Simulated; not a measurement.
# From HSE06 to G0W0: AlAs (F-43m)

Aim: the quasiparticle gap of AlAs (F-43m), starting from HSE06.

Program: an electronic-structure code. Level of theory: HSE06, then G0W0 on it, plane waves, PAW. Results are calculated unless marked as measured.

**What was measured.**

- Gap 3.018 eV: lowest direct gap at Gamma; earlier measurement quoted from literature, technique not stated; 300 K; bulk crystal (pure AlAs, literature value used as model input) (quoted in “Simultaneous Measurement of Mid-Infrared Refractive Indices in Thin-Film Heterostructures: Methodology and Results for GaAs/AlGaAs”, 2023, arxiv:2301.08293).

Report form: the programs' logs are mostly left out.

In doubt: masses and optical values from hybrid runs of this build are listed as unsure (step 3), which bears on the screening that GW takes from such a start.

## 1. Set-up

Symmetry: F-43m, No. 216, cubic system. Conventional cell: a = 5.661 Å, b = 5.661 Å, c = 5.661 Å, α = 90.00°, β = 90.00°, γ = 90.00°. Nearest to Al lie 4 As at 2.45 Å. As has 4 Al at 2.45 Å nearest. Farther neighbours are not listed.

Coordinates:

```cif
data_structure
_symmetry_space_group_name_H-M 'F-43m'
_symmetry_Int_Tables_number 216
_cell_length_a 5.6608
_cell_length_b 5.6608
_cell_length_c 5.6608
_cell_angle_alpha 90.000
_cell_angle_beta 90.000
_cell_angle_gamma 90.000
_cell_volume 181.40
loop_
_atom_site_label
_atom_site_type_symbol
_atom_site_symmetry_multiplicity
_atom_site_Wyckoff_symbol
_atom_site_fract_x
_atom_site_fract_y
_atom_site_fract_z
_atom_site_occupancy
Al1 Al 4 a 0.00000 0.00000 0.00000 1
As1 As 4 d 0.25000 0.25000 0.75000 1
```

The cell and positions come from the Crystallography Open Database and are kept as given unless a step says otherwise.

## 2. The starting point: HSE06

The screened hybrid is the usual rung above semilocal functionals: a quarter of exact exchange, cut off beyond a few ångström.

This step: DFT, HSE06, plane waves, PAW; PAW set soft_1.

The input, input.yaml:

```yaml
crystal:
  lattice:
    - [0.0, 2.8304, 2.8304]
    - [2.8304, 0.0, 2.8304]
    - [2.8304, 2.8304, 0.0]
  atoms:
    - { symbol: Al, position: [0.0, 0.0, 0.0] }
    - { symbol: As, position: [0.25, 0.25, 0.25] }
kpoints:
  mp_grid: { grid: [4, 4, 4] }
  band_path:
    path:
      - [0.0, 0.0, 0.0]
      - [-0.5, -0.5, 0.0]
      - [-0.375, -0.375, 0.25]
      - [-0.375, 0.0, 0.375]
      - [0.0, 0.0, 0.5]
      - [-0.5, -0.25, 0.25]
    npoints: 1
hamiltonian:
  xc: hse06
  pseudopotentials: { kind: paw, paw: { folder: soft_1 } }
scf:
  occupations: { method: fixed }
  n_extra_bands: 4
output:
  eigenvalues: true
  write_density: true
  write_potential: true
  elf: true
  volumetric_format: npy
```

Command:

```sh
$ dft run input.yaml --threads 3 --pin off --max-ram 92160MiB --backend cuda --events-out ev --progress --plain --runs-dir out --devices 1 --max-vram 13GiB
```

The job ended after 13 s (1 × NVIDIA H100 80GB HBM3 (shared by 6 runs) with 3 threads of AMD EPYC 7R13 (Zen 3), shared host; peak memory 1 GiB).

This step gave:

```yaml
gap: 2.091 eV
valence_top_at: Γ
conduction_bottom_at: X
least_direct_gap: 2.990 eV
exact_exchange_fraction: 0.25
```

The gap is indirect, with the least direct gap 0.90 eV higher.

Electrostatic potential energy in the ac plane of a cell with a along [110], b along [-110] and c along [001] of the cube at fractional y = 0.000, with atoms of Al and As within 0.2 Å of it. With pseudopotentials it is smooth inside the atoms' cores, unlike the true potential.

Ten even steps from '0' (-9 eV) to '9' (21 eV), each cell a mean:
```
6104434420461044344204
0022000131000220001310
2330275023223302750232
5530699115555306991155
6540275025665402750256
6653000145666530001456
6665433556666654335566
6666555666666665556666
6666666666666666666666
6666666666666666666666
5566666665555666666655
4455666555444556665554
0145566542101455665421
2014565530120145655301
9204555420692045554206
```
Columns run along a (8.0 Å; values clipped at the 3rd and 97th percentile), rows up along c (5.7 Å), edges of the conventional cell, whose origin can differ from the input's. Atoms in or near the plane, at fractional coordinates: Al at (0.50, 0.00), Al at (0.00, 0.00), As at (0.75, 0.75), As at (0.25, 0.75).

ELF in the ac plane of a cell with a along [110], b along [-110] and c along [001] of the cube at fractional y = 0.000, with atoms of Al and As within 0.2 Å of it. It is the smooth field of the valence electrons, not physical close to the nuclei.

Values, 8 rows by 16 columns, each cell a mean:
```
0.18 0.74 0.87 0.71 0.66 0.82 0.86 0.33 0.18 0.74 0.87 0.71 0.66 0.82 0.86 0.33
0.42 0.80 0.73 0.30 0.20 0.61 0.82 0.57 0.42 0.80 0.73 0.30 0.20 0.61 0.82 0.57
0.15 0.48 0.59 0.37 0.31 0.54 0.56 0.24 0.15 0.48 0.59 0.37 0.31 0.54 0.56 0.24
0.02 0.15 0.44 0.62 0.64 0.52 0.24 0.04 0.02 0.15 0.44 0.62 0.64 0.52 0.24 0.04
0.02 0.03 0.08 0.20 0.23 0.12 0.04 0.02 0.02 0.03 0.08 0.20 0.23 0.12 0.04 0.02
0.15 0.10 0.04 0.02 0.02 0.03 0.08 0.14 0.15 0.10 0.04 0.02 0.02 0.03 0.08 0.14
0.31 0.24 0.12 0.04 0.04 0.08 0.20 0.29 0.31 0.24 0.12 0.04 0.04 0.08 0.20 0.29
0.15 0.20 0.44 0.40 0.38 0.44 0.31 0.09 0.15 0.20 0.44 0.40 0.38 0.44 0.31 0.09
```
Columns run along a (8.0 Å), rows up along c (5.7 Å), edges of the conventional cell, whose origin can differ from the input's. Atoms in or near the plane, at fractional coordinates: Al at (0.50, 0.00), Al at (0.00, 0.00), As at (0.75, 0.75), As at (0.25, 0.75).

## 3. G0W0 on the 8×8×8 mesh

Now the one-shot GW correction: screening in the RPA, then the self-energy of the levels asked for. This step takes hard PAW files.

This step: G0W0 on HSE06, plane waves, PAW.

The input, input.yaml:

```yaml
crystal:
  lattice:
    - [0.0, 2.8304, 2.8304]
    - [2.8304, 0.0, 2.8304]
    - [2.8304, 2.8304, 0.0]
  atoms:
    - { symbol: Al, position: [0.0, 0.0, 0.0] }
    - { symbol: As, position: [0.25, 0.25, 0.25] }
kpoints:
  mp_grid: { grid: [8, 8, 8] }
hamiltonian:
  xc: hse06
  pseudopotentials: { kind: paw, source: dft }
scf:
  occupations: { method: fixed }
gw:
  n_empty_bands: 407
  ecut_chi: 250
  qp_bands: [v2, c2]
  qp_kpoints: band_edges
  screening: { model: contour_deformation }
```

It took 6.2 min on 1 × NVIDIA H100 80GB HBM3 (shared by 6 runs) with 3 threads; peak memory 7.9 GiB.

This step gave:

```yaml
bands_summed: 420
rpa_eps_infinity_on_this_mesh_eigenvalues: 7.025, 7.025, 7.025
plane_waves_in_the_screening_matrix: 411
q_points_in_the_mesh: 512
g0w0_gap_on_the_mesh: 2.497 eV
k_of_the_valence_top: 0, 0, 0
k_of_the_conduction_bottom: 0, -0.5, -0.5
starting_gap_on_the_mesh: 2.075 eV
z_at_the_valence_top: 0.7953
z_at_the_conduction_bottom: 0.8131
least_direct_g0w0_gap_on_the_computed_points: 3.396 eV
```

The gap on the mesh goes from 2.08 eV to 2.50 eV, a correction of +0.42 eV. Between the two edge states, bare exchange in place of the xc potential would open the gap by 4.84 eV, and correlation takes back 4.42 eV.

Limits: finite bands, cutoff and mesh; no spin-orbit coupling. v1 is the top filled band, c1 the lowest empty one. The levels before and after the correction (eV, zero at the valence-band top of each column):

|  | conduction bottom | valence top |
| --- | --- | --- |
| HSE06 | 2.08 | 0.00 |
| G0W0 | 2.50 | 0.00 |

|  | level | occupation | energy (eV) |
| --- | --- | --- | --- |
| HSE06 | Γ v2-v1 | 2 | 0.000 |
| HSE06 | Γ c1 | 0 | 2.944 |
| HSE06 | Γ c2 | 0 | 5.158 |
| HSE06 | (0 -0.5 -0.5) v2-v1 | 2 | -2.379 |
| HSE06 | (0 -0.5 -0.5) c1 | 0 | 2.075 |
| HSE06 | (0 -0.5 -0.5) c2 | 0 | 2.992 |
| G0W0 | Γ v2-v1 | 2 | 0.000 |
| G0W0 | Γ c1 | 0 | 3.396 |
| G0W0 | Γ c2 | 0 | 5.625 |
| G0W0 | (0 -0.5 -0.5) v2-v1 | 2 | -2.301 |
| G0W0 | (0 -0.5 -0.5) c1 | 0 | 2.497 |
| G0W0 | (0 -0.5 -0.5) c2 | 0 | 3.439 |

Mean over the mesh in bins of 0.25 1/Å. Table of static inverse dielectric function, diagonal by length of q+G:

| length of q+G (Å⁻¹) | static inverse dielectric function, diagonal |
| --- | --- |
| 0.26 | 0.170 |
| 0.53 | 0.230 |
| 1.00 | 0.364 |
| 1.24 | 0.438 |
| 1.76 | 0.585 |
| 2.01 | 0.649 |
| 2.50 | 0.750 |
| 2.76 | 0.789 |
| 3.26 | 0.852 |
| 3.50 | 0.878 |
| 4.00 | 0.921 |
| 4.25 | 0.935 |
| 4.75 | 0.956 |
| 5.00 | 0.963 |
| 5.51 | 0.974 |
| 5.75 | 0.978 |
| 6.25 | 0.984 |
| 6.50 | 0.986 |
| 7.00 | 0.990 |
| 7.25 | 0.991 |
| 7.75 | 0.994 |
| 7.99 | 0.995 |

How the two edges are built up, in eV (the quasiparticle level is the starting level plus Σx plus Σc less Vxc):

| run | edge | start | Σx | Σc | Vxc | Z | QP |
| --- | --- | --- | --- | --- | --- | --- | --- |
| G0W0 | valence top | 6.64 | -15.72 | 0.86 | -14.32 | 0.80 | 6.09 |
| G0W0 | conduction bottom | 8.71 | -5.38 | -3.56 | -8.82 | 0.81 | 8.59 |

For a hybrid start, Vxc holds its share of exact exchange.

## 4. Outcome

| Property | Result |
| --- | --- |
| HSE06 gap | 2.09 eV, indirect |
| G0W0 gap on the mesh | 2.50 eV, from k = Γ to k = (0.000, -0.500, -0.500) |
| GW settings | 8×8×8 mesh, 407 empty bands, screening to 250 eV, hard PAW files |
| known limits | not at the basis limit; no spin-orbit coupling |

In words: G0W0 changes the gap by +0.42 eV, from 2.08 eV to 2.50 eV on the mesh: the valence edge shifts by −0.54 eV and the conduction edge by −0.12 eV on the run's own scale. Z is 0.80 and 0.81 at the edges, as usual for well-defined quasiparticles. The GW step took 6.2 min, about 29 times the 13 s of the HSE06 step. Bands and cutoff are finite, so the gap is not at the basis limit. The miss can reach some tenths of an eV and take either sign; the mesh is an error of its own. Against experiment, by G0W0@HSE06: the direct gap of 3.40 eV lies +0.38 eV from the measured 3.018 eV (direct, 300 K, quoted 2023). An exciton line or allowed optical edge lies below the quasiparticle gap by the binding energy; a forbidden edge can push the onset above it. The calculation has static nuclei and no excitons; a measured gap holds zero-point and thermal motion, which mostly lowers it. The many-body steps are scalar-relativistic: spin-orbit coupling is not in them.

[Paths, hosts, dates, memory and timing lines, banners, echoed tables and standing remarks are left out of the program output.]

[Logs are printed without paths, hosts, clocks, repeated set-up lines and the standing remarks that a program may print on its own settings, such as how far it seeks lower states.]

[Runs of the session that timed out or met a known fault of the program may be left out.]

[Cells called generated may have been cut or substituted from an entry of the Crystallography Open Database or the Materials Project.]

[Hosts, paths, dates, database ids (printed as entryN), source tags and the programs' standing remarks are cut or masked in the printed files.]
